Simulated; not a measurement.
# Squeezing and shearing R-3 (COD entry) BaTiB2O6, displaced supercell (120 atoms): runs compared

How stiff is R-3 (COD entry) BaTiB2O6, displaced supercell (120 atoms), and how do its levels respond to strain?

Computed with an electronic-structure code: Kohn-Sham DFT, PBE, PAW (set soft_1), plane waves.

**1. The cell as built**

The cell holds 120 atoms: 12 Ba, 12 Ti, 24 B and 72 O. Cell: a = 10.041 Å, b = 10.085 Å, c = 16.384 Å, α = 90.0°, β = 90.0°, γ = 120.4°. It derives from BaTiB2O6 (R-3, COD entry), repeated 2×2×1. R-3 (COD entry) BaTiB2O6 (cell 5.021, 5.021, 16.38, 90, 90, 120), 2 x 2 x 1 conventional cells, xy shear strain -1 %; every coordinate displaced by a Gaussian of 0.03 Å.

Limits known from the start: The Brillouin zone is sampled at Γ only. No spin–orbit coupling is included, so levels derived from the heavy atoms are approximate.

**2. The reference run**

The reference is a single point at the end of the relaxation.

Every strained cell starts from the geometry of this run, and its atoms are relaxed with the cell held.

Its input, with most atom lines left out:

```yaml
crystal:
  lattice:
    - [10.08314, -0.0002, 0.00019]
    - [-5.04174, 8.73243, 0.00022]
    - [0.00031, 0.00059, 16.95011]
  atoms:
    - { symbol: Ba, position: [0.99955, 0.9994, 0.99967] }
    - { symbol: Ba, position: [0.33293, 0.16614, 0.33298] }
    - { symbol: Ba, position: [0.16618, 0.33265, 0.66631] }
    - { symbol: Ti, position: [0.1662, 0.33276, 0.16633] }
    - { symbol: Ti, position: [0.4995, 0.99945, 0.49967] }
    - { symbol: Ti, position: [0.3329, 0.16609, 0.83307] }
    - { symbol: B, position: [0.99954, 0.99942, 0.23162] }
    [... atom lines 8 to 120 left out ...]
kpoints:
  mp_grid: { grid: [1, 1, 1] }
hamiltonian:
  xc: pbe
  pseudopotentials: { kind: paw, paw: { folder: soft_1 } }
scf:
  occupations: { method: fixed }
output:
  forces: true
  stress: true
  populations: true
  dos:
    method: { smearing: { sigma: 0.15 } }
    de: 0.1
    projected: { site_lists: { B: [B], Ba: [Ba], O: [O], Ti: [Ti] } }
  eigenvalues: true
  write_density: true
  write_potential: true
  volumetric_format: npy
  elf: true
```

* free energy per atom: -1217.9068 eV/atom
* r.m.s. force component: 0.0013 eV/Å
* pressure: 0.009542 GPa

Filled and empty levels are parted by 2.55 eV at Γ alone; the mesh holds the band edges only if they fold onto it, so the gap at this level can be narrower or closed.

**3. The runs**

Each row is one run, on 4 threads of Arm Neoverse V1, shared host. The free energy is the program's total, comparable only between runs with the same functional, potentials and atoms.

| run | atoms | outcome | ionic steps, all passes | free energy (eV) | time | host memory (GiB) |
| --- | --- | --- | --- | --- | --- | --- |
| Single point at the start | 120 | converged | - | -146142.931 | 30 s | 2.1 |
| Cell and atoms relaxed | 120 | converged | 10 | -146148.811 | 3.8 min | 2.2 |
| Single point at the relaxed geometry | 120 | converged | - | -146148.811 | 49 s | 2.4 |
| Volume -3 % | 120 | converged | 4 | -146148.331 | 1.9 min | 2.4 |
| Volume +3 % | 120 | converged | 4 | -146148.382 | 2.2 min | 2.4 |
| Volume -6 % | 120 | converged | 4 | -146146.728 | 1.8 min | 2.3 |
| Volume +6 % | 120 | converged | 4 | -146147.173 | 2.4 min | 2.5 |
| Volume -10 % | 120 | converged | 20 | -146142.975 | 8.7 min | 2.2 |
| Stretched by 1 % along x | 120 | converged | 3 | -146148.698 | 87 s | 2.4 |
| Compressed by 1 % along x | 120 | converged | 3 | -146148.707 | 88 s | 2.4 |
| Sheared by 2 % in xy | 120 | converged | 3 | -146148.653 | 92 s | 2.4 |

In some runs the program notes that the SCF threshold is loose for the stress.

**4. Pressure against volume**

Atoms are relaxed at each volume, in the scaled cell.

```
volume change (%)  volume (Å³/atom)  energy change (meV/atom)  pressure (GPa)  largest move on relaxing (Å)  bonds  gap (eV)
              -10            11.193                     48.63           12.39                          0.59      -                2.96
               -6            11.691                     17.36            7.95                          0.04      -                2.82
               -3            12.064                      4.00            3.64                          0.02      -                2.69
               +0            12.437                      0.00            0.01                             -      -                2.55
               +3            12.810                      3.58           -2.97                          0.02      -                2.41
               +6            13.183                     13.65           -5.59                          0.05      -                2.27
```

**5. Uniaxial strain and shear**

Stress (GPa, compression positive) less that of the relaxed cell, atoms relaxed:

```
                   strain      xx      yy      zz      xy  energy change (meV/atom)
 stretched by 1 % along x  -2.381  -0.614  -0.713  -0.004                      0.94
compressed by 1 % along x   2.561   0.741   0.698  -0.003                      0.87
     sheared by 2 % in xy   0.019   0.025   0.044  -1.781                      1.32
```

**6. Outcome**

The bulk modulus, from the slope of pressure against ln V over the three points nearest the relaxed volume, is 110 GPa; between neighbouring points the slope runs 102, 137, 119, 101 and 91 GPa from the smallest volume up, without a steady fall, so no pressure derivative is given, and the cell yields more easily when compressed beyond -6 %. At -10 % some atom moved by over 0.5 Å on relaxing, so that point may sit in another local minimum. The gap goes from 2.96 eV at the smallest volume to 2.27 eV at the largest, -4.3 eV per unit of ln V by a straight line, on the run's k-points. In the Cartesian axes of the cell, finite differences give C11 = 247, C12 = 67.7, C13 = 70.5 and C66 = 89.1 GPa (the shear of 2 % is the engineering strain, εxy = 0.01). The mean of C11, C12 and C13, which equals the bulk modulus in a cubic or isotropic solid, is 128 GPa: it lies 17 % over the bulk modulus from the volumes.

Caveats: Strains are finite and relaxations stop at the force tolerance of the input, which can leave moduli too stiff; they are those of a static cell at zero temperature. Volumes are changed with the cell's shape held, so in an anisotropic solid the modulus lies over the one under free hydrostatic load. The program notes that the SCF threshold of the relaxations is loose for the stress.

The DFT runs together took 26 min of wall time.

[Logs are printed without paths, hosts, clocks, repeated set-up lines and the standing remarks that a program may print on its own settings, such as how far it seeks lower states.]

[Hosts, paths, dates, database ids (printed as entryN), source tags and the programs' standing remarks are cut or masked in the printed files.]
